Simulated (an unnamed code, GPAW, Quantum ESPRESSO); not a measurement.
# Angle-resolved view of monolayer BaC2, part 5 of 8

How far below the vacuum do the levels of monolayer BaC2 lie, and where along the normal do they sit? Spin–orbit coupling is left out of the bands unless a step names it.

unnamed code, Quantum ESPRESSO 7.5 and GPAW 26.7.0; DFT, LDA, plane-wave PAW, default files, scalar-relativistic (the session's first sound run).

So far. Step 4 (Layer-resolved bands, DOS and potential): The largest force component on a free atom is 0.003 eV/Å, so the atoms are at rest for these settings too.

## 7. Projected DOS and spectra

Level of this step: DFT, LDA, plane waves, ultrasoft GBRV pseudopotentials, scalar-relativistic (Quantum ESPRESSO).

projwfc.x splits the states by atom and shell, which the spectra need, since each shell has its own cross section.

File projwfc.in:

```
&projwfc
  prefix = 'pes'
  outdir = './tmp'
  filpdos = 'pes'
  ngauss = 0
  degauss = 0.00882
  DeltaE = 0.05
  Emin = -32.01
  Emax = 9.99
/
```

Command:

```bash
$ OMP_NUM_THREADS=1 mpirun -n 8 projwfc.x -in projwfc.in > projwfc.out
```

Output:

```text
[banner, memory and clock lines left out]
Program PROJWFC v.7.5 starts

          URL

     ./tmp/pes.save/

     IMPORTANT: XC functional enforced from input :
     Exchange-correlation= PZ
                           (   1   1   0   0   0   0   0)
     Any further DFT definition will be discarded
     Please, verify this is what you really want

     negative rho (up, down):  9.244E-02 0.000E+00

     Gaussian broadening (read from input): ngauss,degauss=   0    0.008820

     Calling projwave ....
     one sub-group per band group will be used

     linear algebra parallelized on   4 procs

  Problem Sizes
  natomwfc =           21
  nx       =           11
  nbnd     =           17
  nkstot   =           10
  npwx     =         1174
  nkb      =           41

     Atomic states used for projection
     (read from pseudopotential files):

     state #   1: atom   1 (C  ), wfc  1 (l=0 m= 1)
     state #   2: atom   1 (C  ), wfc  2 (l=1 m= 1)
     state #   3: atom   1 (C  ), wfc  2 (l=1 m= 2)
     state #   4: atom   1 (C  ), wfc  2 (l=1 m= 3)
     state #   5: atom   2 (Ba ), wfc  1 (l=0 m= 1)
     state #   6: atom   2 (Ba ), wfc  2 (l=1 m= 1)
     state #   7: atom   2 (Ba ), wfc  2 (l=1 m= 2)
     state #   8: atom   2 (Ba ), wfc  2 (l=1 m= 3)
     state #   9: atom   2 (Ba ), wfc  3 (l=2 m= 1)
     state #  10: atom   2 (Ba ), wfc  3 (l=2 m= 2)
     state #  11: atom   2 (Ba ), wfc  3 (l=2 m= 3)
     state #  12: atom   2 (Ba ), wfc  3 (l=2 m= 4)
     state #  13: atom   2 (Ba ), wfc  3 (l=2 m= 5)
     state #  14: atom   2 (Ba ), wfc  4 (l=0 m= 1)
     state #  15: atom   2 (Ba ), wfc  5 (l=1 m= 1)
     state #  16: atom   2 (Ba ), wfc  5 (l=1 m= 2)
     state #  17: atom   2 (Ba ), wfc  5 (l=1 m= 3)
     state #  18: atom   3 (C  ), wfc  1 (l=0 m= 1)
     state #  19: atom   3 (C  ), wfc  2 (l=1 m= 1)
     state #  20: atom   3 (C  ), wfc  2 (l=1 m= 2)
     state #  21: atom   3 (C  ), wfc  2 (l=1 m= 3)

 k =   0.0000000000  0.0000000000  0.0000000000
==== e(   1) =   -30.32124 eV ====
     psi = 0.981*[#   5]+0.011*[#  14]+0.005*[#   9]
    |psi|^2 = 1.000
==== e(   2) =   -15.54787 eV ====
     psi = 0.988*[#   6]+0.006*[#  15]+0.002*[#   2]+0.002*[#  19]
    |psi|^2 = 1.000
==== e(   3) =   -15.23185 eV ====
     psi = 0.467*[#   7]+0.467*[#   8]+0.022*[#  16]+0.022*[#  17]+0.005*[#   3]
          +0.005*[#   4]+0.005*[#  20]+0.005*[#  21]
    |psi|^2 = 1.000
==== e(   4) =   -15.23185 eV ====
     psi = 0.467*[#   7]+0.467*[#   8]+0.022*[#  16]+0.022*[#  17]+0.005*[#   3]
          +0.005*[#   4]+0.005*[#  20]+0.005*[#  21]
    |psi|^2 = 1.000
==== e(   5) =   -15.05342 eV ====
     psi = 0.317*[#   1]+0.317*[#  18]+0.122*[#   2]+0.122*[#  19]+0.076*[#  14]
          +0.031*[#   9]+0.008*[#   5]
    |psi|^2 = 0.993
==== e(   6) =    -5.61980 eV ====
     psi = 0.236*[#   1]+0.236*[#  18]+0.200*[#   2]+0.200*[#  19]+0.111*[#  15]
          +0.009*[#   6]
    |psi|^2 = 0.992
==== e(   7) =    -4.08664 eV ====
     psi = 0.242*[#   3]+0.242*[#   4]+0.242*[#  20]+0.242*[#  21]+0.010*[#   7]
          +0.010*[#   8]+0.001*[#  16]+0.001*[#  17]
    |psi|^2 = 0.991
==== e(   8) =    -4.08664 eV ====
     psi = 0.242*[#   3]+0.242*[#   4]+0.242*[#  20]+0.242*[#  21]+0.010*[#   7]
          +0.010*[#   8]+0.001*[#  16]+0.001*[#  17]
    |psi|^2 = 0.991
==== e(   9) =    -3.57267 eV ====
     psi = 0.365*[#  14]+0.280*[#   2]+0.280*[#  19]+0.030*[#   1]+0.030*[#  18]
          +0.005*[#   9]+0.003*[#   5]
    |psi|^2 = 0.991
==== e(  10) =    -0.54050 eV ====
     psi = 0.996*[#  12]
    |psi|^2 = 0.996
==== e(  11) =     0.62687 eV ====
     psi = 0.800*[#   9]+0.131*[#  14]+0.017*[#   2]+0.017*[#  19]+0.001*[#   1]
          +0.001*[#  18]
    |psi|^2 = 0.968
==== e(  12) =     1.03295 eV ====
     psi = 0.338*[#  10]+0.338*[#  11]+0.079*[#   3]+0.079*[#   4]+0.079*[#  20]
          +0.079*[#  21]
    |psi|^2 = 0.991
==== e(  13) =     1.03295 eV ====
     psi = 0.338*[#  10]+0.338*[#  11]+0.079*[#   3]+0.079*[#   4]+0.079*[#  20]
          +0.079*[#  21]
    |psi|^2 = 0.991
==== e(  14) =     1.57530 eV ====
     psi = 0.724*[#  15]+0.038*[#   1]+0.038*[#  18]+0.008*[#   2]+0.008*[#  19]
          +0.002*[#   6]
    |psi|^2 = 0.819
==== e(  15) =     1.87321 eV ====
     psi = 0.334*[#  14]+0.149*[#   9]+0.128*[#   1]+0.128*[#  18]+0.058*[#   2]
          +0.058*[#  19]+0.007*[#   5]
    |psi|^2 = 0.861
==== e(  16) =     2.23770 eV ====
     psi = 0.066*[#  14]+0.016*[#   1]+0.016*[#  18]+0.013*[#   2]+0.013*[#  19]

    |psi|^2 = 0.126
[...]
psi = 0.992*[#  13]
[...]
k =   0.0000000000  0.1666666667  0.0000000000
[...]
psi = 0.953*[#   5]+0.018*[#  16]+0.018*[#  17]+0.002*[#   9]+0.001*[#  14]
          +0.001*[#  12]
[...]
psi = 0.290*[#   7]+0.290*[#   8]+0.126*[#   1]+0.126*[#  18]+0.046*[#   2]
          +0.046*[#  19]+0.042*[#  14]+0.016*[#   9]+0.003*[#  12]+0.002*[#   3]
          +0.002*[#   4]+0.002*[#  20]+0.002*[#  21]+0.002*[#   5]
[...]
psi = 0.990*[#   6]+0.003*[#  15]+0.002*[#   2]+0.002*[#  19]
[...]
psi = 0.467*[#   7]+0.467*[#   8]+0.024*[#  16]+0.024*[#  17]+0.004*[#   3]
          +0.004*[#   4]+0.004*[#  20]+0.004*[#  21]
[...]
+0.078*[#  19]+0.020*[#  16]+0.020*[#  17]+0.015*[#  14]+0.009*[#   9]
          +0.005*[#   5]+0.002*[#  12]+0.002*[#   3]+0.002*[#   4]+0.002*[#  20]
          +0.002*[#  21]
[...]
+0.020*[#  10]+0.020*[#  11]+0.007*[#   6]
[...]
+0.030*[#  12]+0.018*[#   2]+0.018*[#  19]+0.017*[#   9]+0.007*[#   5]
          +0.006*[#   7]+0.006*[#   8]
[...]
+0.007*[#   7]+0.007*[#   8]+0.001*[#  16]+0.001*[#  17]
[...]
+0.038*[#   1]+0.038*[#  18]+0.020*[#   3]+0.020*[#   4]+0.020*[#  20]
          +0.020*[#  21]+0.003*[#  12]+0.002*[#   7]+0.002*[#   8]+0.001*[#   5]

[...]
+0.001*[#  16]+0.001*[#  17]
[...]
+0.006*[#  16]+0.006*[#  17]+0.006*[#  18]
[...]
+0.079*[#  21]+0.070*[#  15]+0.002*[#   2]+0.002*[#  19]+0.001*[#   1]
          +0.001*[#  18]
[...]
+0.079*[#  21]
[...]
+0.010*[#   2]+0.010*[#  19]+0.001*[#   6]
[...]
+0.026*[#  19]+0.009*[#  16]+0.009*[#  17]+0.006*[#   3]+0.006*[#   4]
          +0.006*[#  20]+0.006*[#  21]+0.003*[#   5]+0.001*[#   7]+0.001*[#   8]

[...]
+0.024*[#  19]+0.003*[#   3]+0.003*[#   4]+0.003*[#  20]+0.003*[#  21]
[...]
+0.004*[#  21]+0.002*[#  14]
[...]
+0.051*[#  19]+0.049*[#  16]+0.049*[#  17]
[...]
psi = 0.469*[#   7]+0.469*[#   8]+0.031*[#  16]+0.031*[#  17]
[...]
+0.080*[#  19]+0.013*[#  16]+0.013*[#  17]
[...]
+0.082*[#  11]
[...]
+0.078*[#  14]+0.040*[#   9]+0.018*[#   5]
[...]
+0.052*[#  18]+0.003*[#   7]+0.003*[#   8]
[...]
psi = 0.678*[#   9]+0.280*[#  14]+0.035*[#  12]
[...]
+0.002*[#   6]
[...]
+0.038*[#  21]+0.005*[#   5]+0.002*[#  14]
[...]
psi = 0.499*[#  10]+0.499*[#  11]
[...]
psi = 0.200*[#   3]+0.200*[#   4]+0.200*[#  20]+0.200*[#  21]
[...]
+0.015*[#  19]+0.003*[#   7]+0.003*[#   8]
[...]
k =   0.1666666667  0.1666666667  0.0000000000
[...]
+0.001*[#  20]+0.001*[#  21]
[...]
+0.002*[#  17]+0.002*[#   5]
[...]
+0.007*[#   3]+0.007*[#   4]+0.007*[#  20]+0.007*[#  21]
[...]
+0.004*[#   5]+0.002*[#  13]
[...]
+0.004*[#  16]+0.004*[#  17]
[...]
+0.015*[#   7]+0.015*[#   8]+0.005*[#  16]+0.005*[#  17]
[...]
+0.003*[#  16]+0.003*[#  17]+0.001*[#   7]+0.001*[#   8]
[...]
+0.015*[#  17]+0.007*[#   1]+0.007*[#  18]+0.004*[#  13]
[...]
+0.082*[#  21]+0.073*[#  15]+0.003*[#   2]+0.003*[#  19]
[...]
k =   0.1666666667  0.3333333333  0.0000000000
[...]
+0.002*[#   3]+0.002*[#   4]+0.002*[#  20]+0.002*[#  21]
[...]
psi = 0.993*[#   6]+0.001*[#  10]+0.001*[#  11]
[...]
+0.005*[#  14]+0.002*[#   2]+0.002*[#  19]+0.002*[#   9]
[...]
+0.009*[#   1]+0.009*[#  18]+0.004*[#  10]+0.004*[#  11]
[...]
k =   0.1666666667 -0.5000000000  0.0000000000
[...]
psi = 0.994*[#   6]
[...]
+0.052*[#  18]+0.035*[#  13]+0.002*[#   7]+0.002*[#   8]
[...]
+0.020*[#  20]+0.020*[#  21]
[...]
+0.016*[#  19]+0.003*[#  13]+0.003*[#   7]+0.003*[#   8]
[...]
k =   0.3333333333  0.3333333333  0.0000000000
[...]
+0.001*[#   3]+0.001*[#   4]+0.001*[#  20]+0.001*[#  21]
[...]
psi = 0.992*[#   6]+0.003*[#  15]+0.001*[#  10]+0.001*[#  11]
[...]
+0.010*[#  20]+0.010*[#  21]
[...]
+0.035*[#  11]+0.009*[#  15]
[...]
+0.010*[#   8]+0.006*[#   5]
[...]
+0.022*[#   7]+0.022*[#   8]+0.020*[#  16]+0.020*[#  17]
[...]
+0.049*[#   1]+0.049*[#  18]+0.015*[#  14]+0.001*[#   5]
[...]
+0.012*[#  19]+0.002*[#   6]
[...]
+0.014*[#  20]+0.014*[#  21]+0.001*[#   7]+0.001*[#   8]
[...]
+0.003*[#   8]+0.003*[#   5]
[...]
+0.001*[#   1]+0.001*[#  18]
[...]
+0.094*[#  11]+0.035*[#  15]+0.012*[#   1]+0.012*[#  18]
[...]
k =   0.3333333333 -0.5000000000  0.0000000000
[...]
+0.036*[#  19]+0.031*[#  13]+0.012*[#  16]+0.012*[#  17]+0.006*[#   3]
[...]
psi = 0.990*[#   6]+0.007*[#  15]
[...]
+0.009*[#  21]+0.006*[#  12]+0.004*[#  14]+0.001*[#   9]
[...]
+0.089*[#  19]+0.058*[#  13]+0.005*[#  16]+0.005*[#  17]+0.003*[#   3]
          +0.003*[#   4]+0.003*[#  20]+0.003*[#  21]
[...]
+0.025*[#  16]+0.025*[#  17]+0.022*[#  12]+0.020*[#   7]+0.020*[#   8]
          +0.011*[#   9]+0.004*[#   5]
[...]
+0.020*[#  16]+0.020*[#  17]+0.018*[#   7]+0.018*[#   8]+0.002*[#   2]
          +0.002*[#  19]
[...]
+0.041*[#  16]+0.041*[#  17]+0.001*[#   3]+0.001*[#   4]+0.001*[#  20]
          +0.001*[#  21]+0.001*[#   7]+0.001*[#   8]
[...]
+0.065*[#  21]+0.030*[#  15]+0.001*[#   6]
[...]
+0.062*[#  21]+0.010*[#   1]+0.010*[#  18]+0.008*[#   2]+0.008*[#  19]

[...]
+0.002*[#   5]
[...]
+0.017*[#   3]+0.017*[#   4]+0.017*[#  20]+0.017*[#  21]
[...]
+0.008*[#   3]+0.008*[#   4]+0.008*[#  20]+0.008*[#  21]+0.001*[#   7]
          +0.001*[#   8]
[...]
+0.008*[#   3]+0.008*[#   4]+0.008*[#  20]+0.008*[#  21]+0.004*[#   2]
          +0.004*[#  19]
[...]
+0.004*[#   4]+0.004*[#  20]+0.004*[#  21]
[...]
+0.004*[#   3]+0.004*[#   4]+0.004*[#  20]+0.004*[#  21]
[...]
k =  -0.5000000000 -0.5000000000  0.0000000000
[...]
psi = 0.958*[#   5]+0.032*[#  14]+0.010*[#   9]
[...]
+0.012*[#  21]+0.001*[#  16]+0.001*[#  17]
[...]
+0.012*[#  21]+0.001*[#  16]+0.001*[#  17]
[...]
psi = 0.987*[#   6]+0.013*[#  15]
[...]
psi = 0.264*[#   1]+0.264*[#  18]+0.231*[#   2]+0.231*[#  19]
[...]
psi = 0.220*[#   3]+0.220*[#   4]+0.220*[#  20]+0.220*[#  21]+0.032*[#  16]
          +0.032*[#  17]+0.025*[#   7]+0.025*[#   8]
[...]
psi = 0.220*[#   3]+0.220*[#   4]+0.220*[#  20]+0.220*[#  21]+0.032*[#  16]
          +0.032*[#  17]+0.025*[#   7]+0.025*[#   8]
[...]
psi = 0.338*[#   2]+0.338*[#  19]+0.214*[#  13]+0.051*[#   1]+0.051*[#  18]

[...]
==== e(  10) =    -0.55356 eV ====
     psi = 0.377*[#  10]+0.377*[#  11]+0.060*[#   3]+0.060*[#   4]+0.060*[#  20]
          +0.060*[#  21]
    |psi|^2 = 0.995
==== e(  11) =    -0.55356 eV ====
     psi = 0.377*[#  10]+0.377*[#  11]+0.060*[#   3]+0.060*[#   4]+0.060*[#  20]
          +0.060*[#  21]
    |psi|^2 = 0.995
==== e(  12) =     1.38454 eV ====
     psi = 0.845*[#   9]+0.151*[#  14]
    |psi|^2 = 0.997
==== e(  13) =     2.94590 eV ====
     psi = 0.596*[#  13]+0.117*[#   1]+0.117*[#  18]+0.030*[#   2]+0.030*[#  19]

    |psi|^2 = 0.889
==== e(  14) =     3.85800 eV ====
     psi = 0.332*[#  16]+0.332*[#  17]+0.009*[#   3]+0.009*[#   4]+0.009*[#  20]
          +0.009*[#  21]
    |psi|^2 = 0.699
==== e(  15) =     3.85808 eV ====
     psi = 0.332*[#  16]+0.332*[#  17]+0.009*[#   3]+0.009*[#   4]+0.009*[#  20]
          +0.009*[#  21]
    |psi|^2 = 0.699
==== e(  16) =     3.91755 eV ====
     psi = 0.999*[#  12]
    |psi|^2 = 0.999
==== e(  17) =     4.37373 eV ====
     psi = 0.799*[#  14]+0.140*[#   9]+0.040*[#   5]
    |psi|^2 = 0.979

Lowdin Charges:

     Atom #   1: total charge =   4.2243, s =  1.1960,
     Atom #   1: total charge =   4.2243, p =  3.0283, pz=  1.2847, px=  0.8718, py=  0.8718,
     Atom #   1: total charge =   4.2243, d =  0.0000, dz2=  0.0000, dxz=  0.0000, dyz=  0.0000, dx2-y2=  0.0000, dxy=  0.0000,
     Atom #   2: total charge =   9.4840, s =  2.1984,
     Atom #   2: total charge =   9.4840, p =  6.5710, pz=  2.0532, px=  2.2589, py=  2.2589,
     Atom #   2: total charge =   9.4840, d =  0.7146, dz2=  0.0692, dxz=  0.0874, dyz=  0.0874, dx2-y2=  0.1236, dxy=  0.3469,
     Atom #   3: total charge =   4.2243, s =  1.1960,
     Atom #   3: total charge =   4.2243, p =  3.0283, pz=  1.2847, px=  0.8718, py=  0.8718,
     Atom #   3: total charge =   4.2243, d =  0.0000, dz2=  0.0000, dxz=  0.0000, dyz=  0.0000, dx2-y2=  0.0000, dxy=  0.0000,
     Spilling Parameter:   0.0037
```

This step gave:

```yaml
gap_from_the_dos_mesh: 2.421 eV
share_of_occupied_states_in_no_projected_shell: 0.0035 of the occupied states in the window
```

(Part 5 of 8 ends here.)

[Logs are printed without paths, hosts, clocks, repeated set-up lines and the standing remarks that a program may print on its own settings, such as how far it seeks lower states.]

[Hosts, paths, dates, database ids (printed as entryN), source tags and the programs' standing remarks are cut or masked in the printed files.]

[Maps of the electrostatic potential energy from the unnamed code leave out the sawtooth potential of an applied field or a dipole correction, so their vacuum need not be flat; work functions include it.]
